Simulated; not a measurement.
## Cr2CdSe4: parallel and opposed starts

Wanted: the moments of Cr2CdSe4 and the energy of each order that was tried.

Method: PBE with U = 3.5 eV on Cr d; plane-wave spin-polarised DFT, collinear, default PAW files, self-consistent single point.

### Step 1. Set-up

It takes space group Fd-3m (No. 227, cubic). The conventional cell has a = 10.740 Å, b = 10.740 Å, c = 10.740 Å, α = 90.00°, β = 90.00°, γ = 90.00°. Nearest to Cr lie 6 Se at 2.54 Å. Cd has 4 Se at 2.59 Å nearest. Se has 3 Cr at 2.54 Å and 1 Cd at 2.59 Å nearest. Farther neighbours and most contacts between anions are not listed.

### Step 2. Order 1, typed as ferro ++++

A self-consistent run from these starting moments shows which magnetic state they lead to.

All moments start parallel, the simplest order.

File input.yaml:

```yaml
crystal:
  lattice:
    - [0.0, 5.37, 5.37]
    - [5.37, 0.0, 5.37]
    - [5.37, 5.37, 0.0]
  atoms:
    - { symbol: Cr, position: [0.625, 0.625, 0.625], spin: 3.0 }
    - { symbol: Cr, position: [0.125, 0.625, 0.625], spin: 3.0 }
    - { symbol: Cr, position: [0.625, 0.625, 0.125], spin: 3.0 }
    - { symbol: Cr, position: [0.625, 0.125, 0.625], spin: 3.0 }
    - { symbol: Cd, position: [0.0, 0.0, 0.0] }
    - { symbol: Cd, position: [0.25, 0.25, 0.25] }
    - { symbol: Se, position: [0.3894, 0.3894, 0.3894] }
    - { symbol: Se, position: [0.4182, 0.8606, 0.8606] }
    - { symbol: Se, position: [0.3894, 0.3894, 0.8318] }
    - { symbol: Se, position: [0.8606, 0.4182, 0.8606] }
    - { symbol: Se, position: [0.8318, 0.3894, 0.3894] }
    - { symbol: Se, position: [0.8606, 0.8606, 0.8606] }
    - { symbol: Se, position: [0.3894, 0.8318, 0.3894] }
    - { symbol: Se, position: [0.8606, 0.8606, 0.4182] }
magnetization:
  spin_polarized: true
kpoints:
  mp_grid: { grid: [6, 6, 6] }
hamiltonian:
  xc: pbe
  hubbard: { sites: [{ species: Cr, l: d, u_eff: 3.5 }] }
scf:
  occupations: { method: fermi_dirac, width: 0.1 }
checkpoint:
  write: ground.run
  compress: false
  write_wavefunctions: false
  write_every: 100000
output:
  write_density: true
  write_potential: true
  elf: true
  volumetric_format: npy
```

Launch:

```bash
> dft run input.yaml --threads 8 --pin off --max-ram 15360MiB --backend cpu --events-out ev --progress --plain --runs-dir out
```

Numbers of over 12 decimals in the logs are rounded to 6 here.

The log of the run:

```text
Cr: projections on atomic orbitals take those of the free atom [Ne] 3s2 3p6 3d5 4s1, of charge +0.00 (hamiltonian.pseudopotentials.projection_atoms); the dataset's partial waves leave at most 7.0e-7 of an orbital's norm unspanned inside its sphere
Cd: projections on atomic orbitals take those of the free atom [Ar 3d10] 4s2 4p6 4d10 5s2, of charge +0.00 (hamiltonian.pseudopotentials.projection_atoms); the dataset's partial waves leave at most 1.3e-5 of an orbital's norm unspanned inside its sphere
Se: projections on atomic orbitals take those of the free atom [Ar] 3d10 4s2 4p4, of charge +0.00 (hamiltonian.pseudopotentials.projection_atoms); the dataset's partial waves leave at most 2.3e-6 of an orbital's norm unspanned inside its sphere
Engine: dft, aarch64-unknown-linux-gnu
Pseudopotentials: kind: paw
Pseudopotential: Cr, paw, valence charge 14, recommended cutoff 420 eV (normal), Cr.paw
Pseudopotential: Cd, paw, valence charge 20, recommended cutoff 420 eV (normal), Cd.paw
Pseudopotential: Se, paw, valence charge 16, recommended cutoff 420 eV (normal), Se.paw
Functional definition: PBE
  parameter kappa = 0.804
  parameter beta = 0.066725
  exchange = pbe_x(kappa = kappa, mu = beta*pi^2/3)
  correlation = pbe_c(beta = beta)
Crystal: 14 atoms, lattice volume = 309.708 Å³
Basis set: ecut = 420 eV, 5985 PW (Γ)
Bands: 142, of which v1, the nominal top of the filled ones, is band 112 counted from 1 (111 counted from 0)
Symmetry: 48 space group operations
Space group: Fd-3m (ITA 227), of the structure as read, at distance tolerance 6.8e-5 Å
Magnetic group: BNS 227.128 (UNI 1630), of the structure as read, at distance tolerance 6.8e-5 Å
k-points: 16 of 216
Non-local potential: Cr, projectors of the file, l = 0: 3, l = 1: 2, l = 2: 3, l = 3: 1
Non-local potential: Cd, projectors of the file, l = 0: 3, l = 1: 2, l = 2: 2, l = 3: 1
Non-local potential: Se, projectors of the file, l = 0: 2, l = 1: 2, l = 2: 3, l = 3: 1
PAW form: soft (Blöchl's): semilocal exchange-correlation on the pseudo side does not see the compensation charge
PAW one-centre angular grid: Cr, 590 points (default); XC on 64 Gauss nodes
PAW one-centre angular grid: Cd, 590 points (default); XC on 64 Gauss nodes
PAW one-centre angular grid: Se, 590 points (default); XC on 64 Gauss nodes
Initial density: superposition of atomic densities (chi_scale 0.1, normalization cell, long waves kept (reshape's long-wave potential 0.04 eV rms))
Starting moments: Σ|m| = 12 μB on 4 of 14 sites
Initial wavefunctions: pseudopotential atomic-orbital guess
Functional: x = pbe(κ = 0.804, μ = 0.219515), c = pbe(β = 0.066725)
SCF iter   1: F=—  HF=-73771.187562 eV  |F-HF|=—  |Δ(HF+E_count)|=         —  Δρ=3.89e-2 (↑3.89e-2 ↓2.78e-2)  dr2=9.75e0  dr2_m=1.24e0  M=12.286 μB ∫|m|=16.671 μB  β_m=1.00  ethr=3.10e-3  ⟨swp⟩=5.1  Hψ=14923  notcnv=0  defer=31
preconditioner: auto → Kerker (q_TF=auto, 2.585 Å⁻¹)  [metal: Δε(μ)=0.019 eV  Ē_g=10.325 eV  σ=0.100 eV  W_gap=0.05  n_scr=88 (ndim 8)  ℏωp=20.7 eV  f_vac=0.055  D(μ)=3.89/eV (n_scr^D=14)]
spin=Collinear: Kerker preconditioning applied to the charge; magnetization (m = ρ↑ − ρ↓) channel mixes plain (no charge-response kernel on spin).
SCF iter   2: F=—  HF=-73771.720494 eV  |F-HF|=—  |Δ(HF+E_count)|=   5.33e-1  Δρ=1.82e-2 (↑1.82e-2 ↓1.59e-2)  dr2=3.16e0  dr2_m=4.79e-2  M=12.019 μB ∫|m|=17.289 μB  β_m=1.00  ethr=3.10e-3  ⟨swp⟩=2.0  Hψ=6980  notcnv=0  defer=436
SCF iter   3: F=—  HF=-73771.890090 eV  |F-HF|=—  |Δ(HF+E_count)|=   1.70e-1  Δρ=1.00e-2 (↑1.00e-2 ↓8.68e-3)  dr2=9.15e-1  dr2_m=5.30e-3  M=12.009 μB ∫|m|=17.318 μB  β_m=0.30  ethr=1.41e-3  ⟨swp⟩=2.2  Hψ=5922  notcnv=0  defer=436
SCF iter   4: F=—  HF=-73772.082561 eV  |F-HF|=—  |Δ(HF+E_count)|=   1.92e-1  Δρ=4.80e-3 (↑4.80e-3 ↓4.20e-3)  dr2=1.89e-1  dr2_m=2.04e-3  M=12.008 μB ∫|m|=17.259 μB  β_m=1.00  ethr=4.08e-4  ⟨swp⟩=2.3  Hψ=6192  notcnv=0  defer=433
SCF iter   5: F=—  HF=-73772.254697 eV  |F-HF|=—  |Δ(HF+E_count)|=   1.72e-1  Δρ=1.61e-3 (↑1.61e-3 ↓1.16e-3)  dr2=3.54e-2  dr2_m=1.11e-3  M=12.007 μB ∫|m|=17.163 μB  β_m=0.30  ethr=8.44e-5  ⟨swp⟩=2.2  Hψ=8466  notcnv=0  defer=459
SCF iter   6: F=—  HF=-73772.381136 eV  |F-HF|=—  |Δ(HF+E_count)|=   1.26e-1  Δρ=1.79e-3 (↑1.79e-3 ↓1.05e-3)  dr2=2.83e-2  dr2_m=2.35e-3  M=12.006 μB ∫|m|=17.062 μB  β_m=0.30  ethr=1.58e-5  ⟨swp⟩=1.7  Hψ=4454  notcnv=0  defer=462
SCF iter   7: F=—  HF=-73772.482797 eV  |F-HF|=—  |Δ(HF+E_count)|=   1.02e-1  Δρ=4.47e-3 (↑4.47e-3 ↓2.56e-3)  dr2=1.83e-1  dr2_m=3.51e-3  M=12.011 μB ∫|m|=17.178 μB  β_m=1.00  ethr=1.26e-5  ⟨swp⟩=2.1  Hψ=8015  notcnv=0  defer=462
SCF iter   8: F=—  HF=-73772.488951 eV  |F-HF|=—  |Δ(HF+E_count)|=   6.15e-3  Δρ=1.56e-3 (↑5.12e-4 ↓1.56e-3)  dr2=1.00e-2  dr2_m=2.29e-3  M=12.007 μB ∫|m|=16.971 μB  β_m=0.30  ethr=1.26e-5  ⟨swp⟩=2.0  Hψ=7553  notcnv=0  defer=493
SCF iter   9: F=—  HF=-73772.510955 eV  |F-HF|=—  |Δ(HF+E_count)|=   2.20e-2  Δρ=1.32e-3 (↑8.33e-4 ↓1.32e-3)  dr2=2.32e-3  dr2_m=3.02e-3  M=12.007 μB ∫|m|=16.890 μB  β_m=0.30  ethr=4.47e-6  ⟨swp⟩=1.1  Hψ=4033  notcnv=0  defer=493
SCF iter  10: F=—  HF=-73772.525906 eV  |F-HF|=—  |Δ(HF+E_count)|=   1.50e-2  Δρ=1.32e-3 (↑1.32e-3 ↓9.90e-4)  dr2=5.71e-4  dr2_m=3.78e-3  M=12.006 μB ∫|m|=16.809 μB  β_m=0.30  ethr=1.03e-6  ⟨swp⟩=2.0  Hψ=7313  notcnv=0  defer=493
[...]
SCF iter  14: F=—  HF=-73772.549065 eV  |F-HF|=—  |Δ(HF+E_count)|=   2.89e-3  Δρ=9.09e-4 (↑2.39e-4 ↓9.09e-4)  dr2=2.18e-3  dr2_m=8.64e-4  M=12.006 μB ∫|m|=16.649 μB  β_m=0.30  ethr=9.93e-8  ⟨swp⟩=2.1  Hψ=7603  notcnv=0  defer=493
SCF iter  15: F=—  HF=-73772.550329 eV  |F-HF|=—  |Δ(HF+E_count)|=   1.26e-3  Δρ=7.67e-4 (↑7.67e-4 ↓6.13e-4)  dr2=1.07e-4  dr2_m=1.35e-3  M=12.006 μB ∫|m|=16.598 μB  β_m=0.30  ethr=9.93e-8  ⟨swp⟩=2.0  Hψ=7589  notcnv=0  defer=493
Mixer restart at iter 15: flushing history
spin-set hold released at iteration 15 (site moments' squared step at or under half its running peak, from the soft ceiling on): the magnetisation degrees of freedom join the quasi-Newton model from the next iteration; the mixer history was flushed
SCF iter  16: F=—  HF=-73772.551671 eV  |F-HF|=—  |Δ(HF+E_count)|=   1.34e-3  Δρ=7.53e-4 (↑7.53e-4 ↓5.13e-4)  dr2=2.75e-4  dr2_m=1.14e-3  M=12.006 μB ∫|m|=16.567 μB  β_m=0.39  ethr=4.76e-8  ⟨swp⟩=2.0  Hψ=5447  notcnv=0  defer=495
SCF iter  17: F=—  HF=-73772.554349 eV  |F-HF|=—  |Δ(HF+E_count)|=   2.68e-3  Δρ=3.43e-4 (↑2.18e-4 ↓3.43e-4)  dr2=6.91e-5  dr2_m=2.02e-4  M=12.006 μB ∫|m|=16.483 μB  β_m=0.56  ethr=4.76e-8  ⟨swp⟩=2.8  Hψ=7832  notcnv=0  defer=495
SCF iter  18: F=—  HF=-73772.555049 eV  |F-HF|=—  |Δ(HF+E_count)|=   7.00e-4  Δρ=1.27e-4 (↑1.27e-4 ↓8.59e-5)  dr2=4.05e-5  dr2_m=2.84e-5  M=12.005 μB ∫|m|=16.403 μB  β_m=0.72  ethr=3.08e-8  ⟨swp⟩=2.0  Hψ=7926  notcnv=0  defer=503
SCF iter  19: F=—  HF=-73772.555111 eV  |F-HF|=—  |Δ(HF+E_count)|=   6.18e-5  Δρ=6.32e-5 (↑6.32e-5 ↓3.96e-5)  dr2=3.41e-5  dr2_m=7.32e-7  M=12.005 μB ∫|m|=16.388 μB  β_m=0.86  ethr=1.81e-8  ⟨swp⟩=2.0  Hψ=7664  notcnv=0  defer=503
SCF iter  20: F=—  HF=-73772.555110 eV  |F-HF|=—  |Δ(HF+E_count)|=   6.21e-7  Δρ=2.69e-5 (↑2.69e-5 ↓1.50e-5)  dr2=6.47e-6  dr2_m=1.45e-7  M=12.005 μB ∫|m|=16.387 μB  β_m=0.82  ethr=1.52e-8  ⟨swp⟩=1.8  Hψ=4484  notcnv=0  defer=503
SCF iter  21: F=—  HF=-73772.555109 eV  |F-HF|=—  |Δ(HF+E_count)|=   1.13e-6  Δρ=2.85e-6 (↑2.85e-6 ↓1.79e-6)  dr2=6.74e-8  dr2_m=4.64e-9  M=12.005 μB ∫|m|=16.386 μB  β_m=0.73  ethr=4.46e-11  ⟨swp⟩=9.0  Hψ=19502  notcnv=0
SCF iter  22: F=-73772.555109 eV  HF=-73772.555109 eV  |F-HF|=1.83e-8  |Δ(HF+E_count)|=   4.47e-8  Δρ=2.03e-6 (↑2.03e-6 ↓1.32e-6)  dr2=4.68e-8  dr2_m=1.05e-9  M=12.005 μB ∫|m|=16.386 μB  ethr=3.01e-11  ⟨swp⟩=3.0  Hψ=9462  notcnv=0
SCF 1 converged in 22 iterations: F = -73772.555109 eV  dr2 = 4.68e-8
  greatest PAW one-centre occupation: 1.000 electrons in one spin orbital (limit 2), on the Cd atom at site 5 (counted from 0), in its partial waves of l = 0
SCF converged after 22 iterations
Magnetization: 12.0054 μB (118.0027 up, 105.9973 down)
Absolute magnetization: 16.2821 μB (∫|ρ↑−ρ↓|, with the PAW one-centre terms)
Spin contamination: 1.0078 ħ² per cell (⟨S²⟩ above its minimum at these occupations)
Per-site moments (μB) at R_I (Å): [(3.144898, 1.047659), (3.144898, 1.047659), (3.144898, 1.047659), (3.144898, 1.047659), (-0.00939162, 1.069674), (-0.00939162, 1.069674), (-0.185787, 1.047659), (-0.185787, 1.047659), (-0.185787, 1.047659), (-0.185787, 1.047659), (-0.185787, 1.047659), (-0.185787, 1.047659), (-0.185787, 1.047659), (-0.185787, 1.047659)]
Free energy (F): -73772.555109 eV
Harris-Foulkes:  -73772.555109 eV  (|F-HF|=1.83e-8)
Internal energy: -73772.532420 eV  (E = F + TS)
E sigma→0 (E₀):  -73772.543765 eV
Entropy (-TS):   -0.022689 eV (-1.621 meV/atom)
Fermi energy:    9.807936 eV
--- Per-component energies (eV) ---
  E_band       = -4917.818006
  E_kinetic    = 3331.175862
  E_local      = -33700.163435  (includes V_loc(G=0)·N_el)
  E_nonlocal   = -4371.470290
  E_hartree    = 16038.382500
  E_xc         = -1745.676879
  E_vxc        = -1940.900840  (∫ρ·V_xc dr)
  E_hubbard    = 7.149873  (on-site DFT+U / exact-exchange correction)
  E_vhub       = -18.740849  (the Hubbard potential's part of the band-sum identity)
  E_paw        = -28245.680392  (= ΣΔE_a)
  E_vpaw       = -294.496720  (= ΣTr[D̂ρ^β])
  E_aug_tail   = -0.003346  (compensation charges beyond the density's cutoff)
  E_ewald      = -25086.246314
  E_smearing   = -0.022689  (= −TS)
  E_closure    = -0.000000  (closes the sum)
  Σ components = -73772.555109   (vs F -73772.555109, Δ=0.00e0)
--- Band table (eV; the first three rows and the last of 32) ---
  k-point 0 ↑: bands = [... 108 lower, 7.3001, 7.6284, 7.6284, 7.6284, 8.0735, 8.0735, 8.0735, 9.6347, ... 26 higher]
  k-point 1 ↑: bands = [... 108 lower, 7.5290, 7.5659, 7.6063, 7.6063, 8.0707, 8.0707, 8.1412, 9.0956, ... 26 higher]
  k-point 2 ↑: bands = [... 108 lower, 7.4365, 7.7115, 7.7115, 7.7182, 8.2622, 8.2793, 8.3432, 8.3432, ... 26 higher]
  k-point 15 ↓: bands = [... 108 lower, 12.4803, 12.4803, 12.6703, 12.6703, 12.9299, 12.9299, 13.0010, 13.0010, ... 26 higher]
Occupation matrices written to <dir>
```

The job ended after 31 s (8 threads of Arm Neoverse V2, shared host; peak memory 2.6 GiB).

Site moment by atom:

```tsv
atom	site moment (μB)
Cr1	3.14
Cr2	3.14
Cr3	3.14
Cr4	3.14
Cd5	-0.01
Cd6	-0.01
Se7	-0.19
Se8	-0.19
Se9	-0.19
Se10	-0.19
Se11	-0.19
Se12	-0.19
Se13	-0.19
Se14	-0.19
```

The run ends ferromagnetic, with moments up to 3.14 μB.

Spin density in the ac plane at fractional y = 0.389, with atoms of Se within 0.2 Å of it.

Ten even steps from '0' (-5.60 × 1e-2 e/Å³) to '9' (6.98 × 1e-2 e/Å³), each cell a mean:
```
344433333334432100012
344432232223443103301
244431156113444203730
235542039402455421330
245654202201456542000
245665420002456654211
345666543223456665432
344555544444445555443
444444434455444444444
444432112455543212334
444431000135542000123
444432133014442024123
344443259302443029623
344443335301344203533
444444432101455420123
344444433212456542123
344444444333456654333
444444444444456665444
444444444444445555444
444444444444444443444
444433433444433222233
```
Columns run along a (7.6 Å), rows up along c (7.6 Å). Atoms in or near the plane, at fractional coordinates: Se at (0.39, 0.39), Se at (0.39, 0.83), Se at (0.86, 0.86), Se at (0.83, 0.39).

Valence density in the ac plane at fractional y = 0.389, with atoms of Se within 0.2 Å of it. It is the smooth field of the valence electrons, not physical close to the nuclei.

Values in e/Å³, 11 rows by 16 columns, each cell a mean:
```
 0  0  0  0  1  2  2  0  0  0  0  0  2  7  4  1
 0  0  0  0  1 11 24  6  1  0  0  0  1 11 17  3
 0  0  0  0  0  2  8  5  1  0  0  0  0  1  2  1
 0  0  0  0  0  0  0  0  0  0  0  0  0  0  0  0
 0  0  0  0  0  0  0  0  0  0  0  0  0  0  0  0
 0  0  0  0  1  3  3  1  0  0  0  1  3  3  1  0
 0  0  0  0  1 10 26  7  1  0  0  1  8 27  8  1
 0  0  0  0  0  1  5  4  1  0  0  0  1  5  4  1
 0  0  1  1  1  0  0  0  0  0  0  0  0  0  0  0
 0  0  0  0  1  0  0  0  0  0  0  0  0  0  0  0
 0  0  0  0  0  0  0  0  0  0  0  0  0  0  0  0
```
Columns run along a (7.6 Å), rows up along c (7.6 Å). Atoms in or near the plane, at fractional coordinates: Se at (0.39, 0.39), Se at (0.39, 0.83), Se at (0.86, 0.86), Se at (0.83, 0.39).

ELF in the ac plane at fractional y = 0.389, with atoms of Se within 0.2 Å of it. It is the smooth field of the valence electrons, not physical close to the nuclei.

Values, 11 rows by 16 columns, each cell a mean:
```
0.39 0.09 0.26 0.67 0.78 0.74 0.74 0.68 0.34 0.09 0.32 0.70 0.75 0.60 0.67 0.70
0.74 0.37 0.18 0.57 0.77 0.50 0.28 0.63 0.73 0.38 0.18 0.57 0.76 0.51 0.35 0.69
0.77 0.55 0.18 0.23 0.57 0.72 0.56 0.61 0.77 0.61 0.21 0.20 0.53 0.74 0.73 0.75
0.49 0.31 0.14 0.15 0.19 0.33 0.50 0.60 0.59 0.40 0.18 0.15 0.17 0.27 0.42 0.51
0.06 0.06 0.19 0.50 0.61 0.52 0.34 0.21 0.16 0.15 0.30 0.54 0.61 0.48 0.24 0.09
0.11 0.05 0.27 0.67 0.78 0.70 0.67 0.60 0.28 0.16 0.49 0.72 0.70 0.71 0.71 0.46
0.44 0.14 0.17 0.51 0.76 0.51 0.23 0.57 0.66 0.30 0.34 0.69 0.53 0.23 0.56 0.76
0.57 0.19 0.20 0.22 0.43 0.72 0.65 0.67 0.78 0.57 0.21 0.44 0.73 0.66 0.66 0.79
0.48 0.19 0.25 0.32 0.24 0.29 0.55 0.68 0.68 0.51 0.20 0.14 0.31 0.56 0.67 0.68
0.15 0.12 0.16 0.22 0.22 0.16 0.14 0.17 0.18 0.13 0.14 0.25 0.29 0.22 0.17 0.18
0.04 0.05 0.19 0.39 0.46 0.46 0.36 0.17 0.04 0.05 0.30 0.64 0.75 0.71 0.53 0.24
```
Columns run along a (7.6 Å), rows up along c (7.6 Å). Atoms in or near the plane, at fractional coordinates: Se at (0.39, 0.39), Se at (0.39, 0.83), Se at (0.86, 0.86), Se at (0.83, 0.39).

(Part 1 of 2 ends here.)

[Logs and program files are shortened in this print: banners, set-up blocks, solver, clock and traceback lines can be left out without a mark of their own.]

[Logs are printed without paths, hosts, clocks, repeated set-up lines and the standing remarks that a program may print on its own settings, such as how far it seeks lower states.]

[Hosts, paths, dates, database ids (printed as entryN), source tags and the programs' standing remarks are cut or masked in the printed files.]

[Where a cell is said to come from a database of computed structures, the database is the Materials Project.]
